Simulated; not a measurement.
## YPO4 (I4_1/amd): the host for defect calculations

Aim: the runs on the perfect crystal YPO4 (I4_1/amd) that a defect calculation needs first.

Program: an electronic-structure code. Level of theory: plane-wave PAW DFT, LDA; single point of the host's primitive cell on a dense mesh, in the first sound run; inputs show where later runs differ. Results are calculated unless marked as measured.

### 1. The starting structure

Symmetry: I4_1/amd, No. 141, tetragonal system. The conventional cell has a = 6.812 Å, b = 6.812 Å, c = 5.961 Å, α = 90.00°, β = 90.00°, γ = 90.00°. Y has 8 O at 2.27 to 2.35 Å nearest. Nearest to P lie 4 O at 1.54 Å. Nearest to O lie 1 P at 1.54 Å and 2 Y at 2.27 to 2.35 Å. Farther neighbours and most contacts between anions are not listed.

Structure file:

```
Y P O
1.0
    -3.40600    3.40600    2.98066
     3.40600   -3.40600    2.98066
     3.40600    3.40600   -2.98066
Y P O
2 2 8
Direct
  0.00000 0.00000 0.00000
  0.75000 0.25000 0.50000
  0.25000 0.75000 0.50000
  0.50000 0.50000 0.00000
  0.16269 0.33892 0.82377
  0.08892 0.76515 0.67623
  0.08892 0.41269 0.32377
  0.51515 0.33892 0.17623
  0.66108 0.48485 0.82377
  0.58731 0.91108 0.67623
  0.23485 0.91108 0.32377
  0.66108 0.83731 0.17623
```

### 2. Primitive cell on a dense mesh

A dense mesh gives the host's converged energy, against which the supercell's sampling is tested.

Contents of dense/input.yaml:

```yaml
crystal:
  lattice:
    - [-3.4060016111, 3.4060016111, 2.9806601065]
    - [3.4060016111, -3.4060016111, 2.9806601065]
    - [3.4060016111, 3.4060016111, -2.9806601065]
  atoms:
    - { symbol: "Y", position: [0.0, 0.0, 0.0] }
    - { symbol: "Y", position: [0.75, 0.25, 0.5] }
    - { symbol: P, position: [0.25, 0.75, 0.5] }
    - { symbol: P, position: [0.5, 0.5, 0.0] }
    - { symbol: O, position: [0.1626924576, 0.3389202657, 0.8237721919] }
    - { symbol: O, position: [0.0889202657, 0.7651480738, 0.6762278081] }
    - { symbol: O, position: [0.0889202657, 0.4126924576, 0.3237721919] }
    - { symbol: O, position: [0.5151480738, 0.3389202657, 0.1762278081] }
    - { symbol: O, position: [0.6610797343, 0.4848519262, 0.8237721919] }
    - { symbol: O, position: [0.5873075424, 0.9110797343, 0.6762278081] }
    - { symbol: O, position: [0.2348519262, 0.9110797343, 0.3237721919] }
    - { symbol: O, position: [0.6610797343, 0.8373075424, 0.1762278081] }
basis:
  ecutwfc: 420
  xc_grid: 2
hamiltonian:
  xc: lda
kpoints:
  mp_grid: { grid: [6, 6, 6] }
scf:
  occupations: { method: fermi_dirac, width: 0.01 }
  max_iter: 80
```

Launch:

```sh
> dft run input.yaml --threads 4 --pin off --max-ram 7536MiB --backend cpu --events-out ev --progress --plain --runs-dir out
```

Numbers of over 12 decimals in the logs are rounded to 6 here.

The log of the run:

```text
Engine: dft, x86_64-unknown-linux-gnu
Pseudopotentials: kind: paw
Pseudopotential: Y, paw, valence charge 11, recommended cutoff 420 eV (normal), Y.paw
Pseudopotential: P, paw, valence charge 5, recommended cutoff 420 eV (normal), P.paw
Pseudopotential: O, paw, valence charge 6, recommended cutoff 420 eV (normal), O.paw
Functional definition: SPW92
  exchange = slater_x
  correlation = pw_c
Crystal: 12 atoms, lattice volume = 138.313 Å³
Basis set: ecut = 420 eV, 2725 PW (Γ), exchange–correlation on 80×80×80 points (8 copies of the dense FFT grid, shifted against one another)
Bands: 52, of which v1, the nominal top of the filled ones, is band 40 counted from 1 (39 counted from 0)
Symmetry: 16 space group operations
Space group: I41/amd (ITA 141), of the structure as read, at distance tolerance 5.2e-5 Å
k-points: 30 of 216
Non-local potential: Y, projectors of the file, l = 0: 3, l = 1: 2, l = 2: 2, l = 3: 1
Non-local potential: P, projectors of the file, l = 0: 2, l = 1: 2, l = 2: 2
Non-local potential: O, projectors of the file, l = 0: 2, l = 1: 2, l = 2: 1
PAW form: soft (Blöchl's): semilocal exchange-correlation on the pseudo side does not see the compensation charge
PAW frozen core: Y, regenerated for the run's functional, and the local potential with it (the file was generated under x = pbe(κ = 0.804, μ = 0.219515), c = pbe(β = 0.066725))
PAW frozen core: P, regenerated for the run's functional, and the local potential with it (the file was generated under x = pbe(κ = 0.804, μ = 0.219515), c = pbe(β = 0.066725))
PAW frozen core: O, regenerated for the run's functional, and the local potential with it (the file was generated under x = pbe(κ = 0.804, μ = 0.219515), c = pbe(β = 0.066725))
PAW one-centre angular grid: Y, 590 points (default); XC on 64 Gauss nodes
PAW one-centre angular grid: P, 110 points (default); XC on 64 Gauss nodes
PAW one-centre angular grid: O, 110 points (default); XC on 64 Gauss nodes
Initial density: superposition of atomic densities (neutral atoms: chi_scale 0, normalization atom), corrected by the library's trained network
Initial wavefunctions: pseudopotential atomic-orbital guess
Functional: x = slater, c = lda
SCF iter   1: F=—  HF=-13402.895388 eV  |F-HF|=—  |Δ(HF+E_count)|=         —  Δρ=1.54e-2  dr2=2.78e-1  ethr=1.77e-3  ⟨swp⟩=8.3  Hψ=7604  notcnv=0  defer=23
preconditioner: auto → Resta (q_TF=auto, 2.490 Å⁻¹)  ε∞=3.7  [insulator: Δε(μ)=5.774 eV  Ē_g=16.713 eV  σ=0.010 eV  W_gap=1.00  n_scr=42 (ndim 8)  ℏωp=27.5 eV  f_vac=0.031  D(μ)=0.00/eV (n_scr^D=0)  ε∞_Penn≈3.7]
SCF iter   2: F=—  HF=-13402.819960 eV  |F-HF|=—  |Δ(HF+E_count)|=   7.54e-2  Δρ=4.09e-3  dr2=8.78e-3  ethr=3.48e-4  ⟨swp⟩=2.8  Hψ=2842  notcnv=0  defer=147
SCF iter   3: F=—  HF=-13402.818355 eV  |F-HF|=—  |Δ(HF+E_count)|=   1.61e-3  Δρ=2.06e-3  dr2=3.13e-3  ethr=1.10e-5  ⟨swp⟩=3.8  Hψ=2510  notcnv=0  defer=57
automatic band count: iteration 3 solves 49 bands in place of 52: the levels show a gap, and the empty bands left out lie too high to hold charge; the band table lists the bands solved (type scf.n_extra_bands for more)
SCF iter   4: F=—  HF=-13402.817595 eV  |F-HF|=—  |Δ(HF+E_count)|=   7.60e-4  Δρ=1.75e-4  dr2=4.08e-5  ethr=3.91e-6  ⟨swp⟩=2.2  Hψ=2158  notcnv=0  defer=57
SCF iter   5: F=—  HF=-13402.817603 eV  |F-HF|=—  |Δ(HF+E_count)|=   8.18e-6  Δρ=4.09e-5  dr2=3.22e-6  ethr=5.10e-8  ⟨swp⟩=2.9  Hψ=2853  notcnv=0  defer=57
SCF iter   6: F=-13402.817604 eV  HF=-13402.817604 eV  |F-HF|=7.97e-9  |Δ(HF+E_count)|=   1.31e-7  Δρ=9.64e-6  dr2=1.21e-7  ethr=1.73e-10  ⟨swp⟩=2.0  Hψ=4197  notcnv=0
SCF 1 converged in 6 iterations: F = -13402.817604 eV  dr2 = 1.21e-7
  greatest PAW one-centre occupation: 0.993 electrons in one spin orbital (limit 2), on the Y atom at site 1 (counted from 0), in its partial waves of l = 0
SCF converged after 6 iterations
Free energy (F): -13402.817604 eV
Harris-Foulkes:  -13402.817604 eV  (|F-HF|=7.97e-9)
Internal energy: -13402.817604 eV  (E = F + TS)
E sigma→0 (E₀):  -13402.817604 eV
Fermi energy:    9.821873 eV
--- Per-component energies (eV) ---
  E_band       = -283.326578
  E_kinetic    = 2190.000080
  E_local      = -4173.880820  (includes V_loc(G=0)·N_el)
  E_nonlocal   = 571.277698
  E_hartree    = 1419.418045
  E_xc         = -1056.780589
  E_vxc        = -1279.198202  (∫ρ·V_xc dr)
  E_paw        = -7711.154561  (= ΣΔE_a)
  E_vpaw       = -430.385966  (= ΣTr[D̂ρ^β])
  E_aug_tail   = 0.020617  (compensation charges beyond the density's cutoff)
  E_ewald      = -4643.387319
  E_core_change = 1.669246  (= ΣΔE_core)
  E_smearing   = -0.000000  (= −TS)
  E_closure    = -0.000000  (closes the sum)
  Σ components = -13402.817604   (vs F -13402.817604, Δ=0.00e0)
```

It took 1.5 s on 4 threads of Intel Xeon 6975P-C (Granite Rapids), shared host; peak memory 0.58 GiB.

The column dr2 measures how far the density is from self-consistency, as an energy; F and HF (Harris–Foulkes) agree once it is small.

### 3. Self-consistent run

This step: plane-wave PAW DFT, LDA; single point of the defect-free supercell, a test of its k-points.

System of this step: YPO4 (I4_1/amd). The cell holds 96 atoms: 16 Y, 16 P and 64 O. Cell: a = 11.329 Å, b = 11.329 Å, c = 11.329 Å, α = 106.1°, β = 106.1°, γ = 116.5°.

Contents of pristine.sampling/input.yaml:

```yaml
crystal:
  lattice:
    - [-6.8120032221, 6.8120032221, 5.961320213]
    - [6.8120032221, -6.8120032221, 5.961320213]
    - [6.8120032221, 6.8120032221, -5.961320213]
  atoms:
    - { symbol: "Y", position: [0.0, 0.0, 0.0] }
    - { symbol: "Y", position: [0.375, 0.125, 0.25] }
    - { symbol: P, position: [0.125, 0.375, 0.25] }
    - { symbol: P, position: [0.25, 0.25, 0.0] }
    - { symbol: O, position: [0.0813462288, 0.1694601328, 0.4118860959] }
    - { symbol: O, position: [0.0444601328, 0.3825740369, 0.3381139041] }
    - { symbol: O, position: [0.0444601328, 0.2063462288, 0.161886096] }
    - { symbol: O, position: [0.2575740369, 0.1694601328, 0.088113904] }
    - { symbol: O, position: [0.3305398672, 0.2424259631, 0.4118860959] }
    - { symbol: O, position: [0.2936537712, 0.4555398672, 0.3381139041] }
    - { symbol: O, position: [0.1174259631, 0.4555398672, 0.161886096] }
    - { symbol: O, position: [0.3305398672, 0.4186537712, 0.088113904] }
    - { symbol: "Y", position: [0.0, 0.0, 0.5] }
    - { symbol: "Y", position: [0.375, 0.125, 0.75] }
    - { symbol: P, position: [0.125, 0.375, 0.75] }
    - { symbol: P, position: [0.25, 0.25, 0.5] }
    - { symbol: O, position: [0.0813462288, 0.1694601328, 0.911886096] }
    - { symbol: O, position: [0.0444601328, 0.3825740369, 0.8381139041] }
    - { symbol: O, position: [0.0444601328, 0.2063462288, 0.661886096] }
    - { symbol: O, position: [0.2575740369, 0.1694601328, 0.588113904] }
    - { symbol: O, position: [0.3305398672, 0.2424259631, 0.911886096] }
    - { symbol: O, position: [0.2936537712, 0.4555398672, 0.8381139041] }
    - { symbol: O, position: [0.1174259631, 0.4555398672, 0.661886096] }
    - { symbol: O, position: [0.3305398672, 0.4186537712, 0.588113904] }
    - { symbol: "Y", position: [0.0, 0.5, 0.0] }
    - { symbol: "Y", position: [0.375, 0.625, 0.25] }
    - { symbol: P, position: [0.125, 0.875, 0.25] }
    - { symbol: P, position: [0.25, 0.75, 0.0] }
    - { symbol: O, position: [0.0813462288, 0.6694601329, 0.4118860959] }
    - { symbol: O, position: [0.0444601328, 0.8825740369, 0.3381139041] }
    - { symbol: O, position: [0.0444601328, 0.7063462288, 0.161886096] }
    - { symbol: O, position: [0.2575740369, 0.6694601329, 0.088113904] }
    - { symbol: O, position: [0.3305398672, 0.7424259631, 0.4118860959] }
    - { symbol: O, position: [0.2936537712, 0.9555398672, 0.3381139041] }
    - { symbol: O, position: [0.1174259631, 0.9555398672, 0.161886096] }
    - { symbol: O, position: [0.3305398672, 0.9186537712, 0.088113904] }
    - { symbol: "Y", position: [0.0, 0.5, 0.5] }
    - { symbol: "Y", position: [0.375, 0.625, 0.75] }
    - { symbol: P, position: [0.125, 0.875, 0.75] }
    - { symbol: P, position: [0.25, 0.75, 0.5] }
    - { symbol: O, position: [0.0813462288, 0.6694601329, 0.911886096] }
    - { symbol: O, position: [0.0444601328, 0.8825740369, 0.8381139041] }
    - { symbol: O, position: [0.0444601328, 0.7063462288, 0.661886096] }
    - { symbol: O, position: [0.2575740369, 0.6694601329, 0.588113904] }
    - { symbol: O, position: [0.3305398672, 0.7424259631, 0.911886096] }
    - { symbol: O, position: [0.2936537712, 0.9555398672, 0.8381139041] }
    - { symbol: O, position: [0.1174259631, 0.9555398672, 0.661886096] }
    - { symbol: O, position: [0.3305398672, 0.9186537712, 0.588113904] }
    - { symbol: "Y", position: [0.5, 0.0, 0.0] }
    - { symbol: "Y", position: [0.875, 0.125, 0.25] }
    - { symbol: P, position: [0.625, 0.375, 0.25] }
    - { symbol: P, position: [0.75, 0.25, 0.0] }
    - { symbol: O, position: [0.5813462288, 0.1694601328, 0.4118860959] }
    - { symbol: O, position: [0.5444601329, 0.3825740369, 0.3381139041] }
    - { symbol: O, position: [0.5444601329, 0.2063462288, 0.161886096] }
    - { symbol: O, position: [0.7575740369, 0.1694601328, 0.088113904] }
    - { symbol: O, position: [0.8305398671, 0.2424259631, 0.4118860959] }
    - { symbol: O, position: [0.7936537712, 0.4555398672, 0.3381139041] }
    - { symbol: O, position: [0.6174259631, 0.4555398672, 0.161886096] }
    - { symbol: O, position: [0.8305398671, 0.4186537712, 0.088113904] }
    - { symbol: "Y", position: [0.5, 0.0, 0.5] }
    - { symbol: "Y", position: [0.875, 0.125, 0.75] }
    - { symbol: P, position: [0.625, 0.375, 0.75] }
    - { symbol: P, position: [0.75, 0.25, 0.5] }
    - { symbol: O, position: [0.5813462288, 0.1694601328, 0.911886096] }
    - { symbol: O, position: [0.5444601329, 0.3825740369, 0.8381139041] }
    - { symbol: O, position: [0.5444601329, 0.2063462288, 0.661886096] }
    - { symbol: O, position: [0.7575740369, 0.1694601328, 0.588113904] }
    - { symbol: O, position: [0.8305398671, 0.2424259631, 0.911886096] }
    - { symbol: O, position: [0.7936537712, 0.4555398672, 0.8381139041] }
    - { symbol: O, position: [0.6174259631, 0.4555398672, 0.661886096] }
    - { symbol: O, position: [0.8305398671, 0.4186537712, 0.588113904] }
    - { symbol: "Y", position: [0.5, 0.5, 0.0] }
    - { symbol: "Y", position: [0.875, 0.625, 0.25] }
    - { symbol: P, position: [0.625, 0.875, 0.25] }
    - { symbol: P, position: [0.75, 0.75, 0.0] }
    - { symbol: O, position: [0.5813462288, 0.6694601329, 0.4118860959] }
    - { symbol: O, position: [0.5444601329, 0.8825740369, 0.3381139041] }
    - { symbol: O, position: [0.5444601329, 0.7063462288, 0.161886096] }
    - { symbol: O, position: [0.7575740369, 0.6694601329, 0.088113904] }
    - { symbol: O, position: [0.8305398671, 0.7424259631, 0.4118860959] }
    - { symbol: O, position: [0.7936537712, 0.9555398672, 0.3381139041] }
    - { symbol: O, position: [0.6174259631, 0.9555398672, 0.161886096] }
    - { symbol: O, position: [0.8305398671, 0.9186537712, 0.088113904] }
    - { symbol: "Y", position: [0.5, 0.5, 0.5] }
    - { symbol: "Y", position: [0.875, 0.625, 0.75] }
    - { symbol: P, position: [0.625, 0.875, 0.75] }
    - { symbol: P, position: [0.75, 0.75, 0.5] }
    - { symbol: O, position: [0.5813462288, 0.6694601329, 0.911886096] }
    - { symbol: O, position: [0.5444601329, 0.8825740369, 0.8381139041] }
    - { symbol: O, position: [0.5444601329, 0.7063462288, 0.661886096] }
    - { symbol: O, position: [0.7575740369, 0.6694601329, 0.588113904] }
    - { symbol: O, position: [0.8305398671, 0.7424259631, 0.911886096] }
    - { symbol: O, position: [0.7936537712, 0.9555398672, 0.8381139041] }
    - { symbol: O, position: [0.6174259631, 0.9555398672, 0.661886096] }
    - { symbol: O, position: [0.8305398671, 0.9186537712, 0.588113904] }
basis:
  ecutwfc: 420
  xc_grid: 2
hamiltonian:
  xc: lda
kpoints:
  mp_grid: { grid: [1, 1, 1] }
scf:
  occupations: { method: fermi_dirac, width: 0.01 }
  max_iter: 80
```

The log of the run:

```text
[...]
Crystal: 96 atoms, lattice volume = 1106.502 Å³
Basis set: ecut = 420 eV, 21583 PW (Γ), exchange–correlation on 160×160×160 points (8 copies of the dense FFT grid, shifted against one another)
Bands: 416, of which v1, the nominal top of the filled ones, is band 320 counted from 1 (319 counted from 0)
Symmetry: 128 space group operations
[...]
k-points: 1
[...]
SCF iter   1: F=—  HF=-107222.947364 eV  |F-HF|=—  |Δ(HF+E_count)|=         —  Δρ=1.52e-2  dr2=2.15e0  ethr=1.77e-3  ⟨swp⟩=7.0  Hψ=2017  notcnv=0  defer=11
[...]
SCF iter   7: F=-107222.350665 eV  HF=-107222.350664 eV  |F-HF|=5.81e-9  |Δ(HF+E_count)|=   1.22e-7  Δρ=2.39e-6  dr2=5.82e-8  ethr=1.56e-10  ⟨swp⟩=3.0  Hψ=703  notcnv=0
SCF 1 converged in 7 iterations: F = -107222.350665 eV  dr2 = 5.82e-8
[...]
SCF converged after 7 iterations
Free energy (F): -107222.350665 eV
[...]
Internal energy: -107222.350665 eV  (E = F + TS)
E sigma→0 (E₀):  -107222.350665 eV
Fermi energy:    9.872592 eV
[...]
```

It took 4.2 s on 4 threads; peak memory 1.5 GiB.

Numbers from this step:

```yaml
energy_over_dense_mesh: 0.001981 eV/atom
```

(Continued in part 2 of 3.)

[Logs are printed without paths, hosts, clocks, repeated set-up lines and the standing remarks that a program may print on its own settings, such as how far it seeks lower states.]

[Hosts, paths, dates, database ids (printed as entryN), source tags and the programs' standing remarks are cut or masked in the printed files.]

[Runs of the host that timed out are not shown.]

[For some hosts the program warned that the k-mesh of the response run may be too coarse for force constants and the static dielectric constant; such warnings are not always shown.]
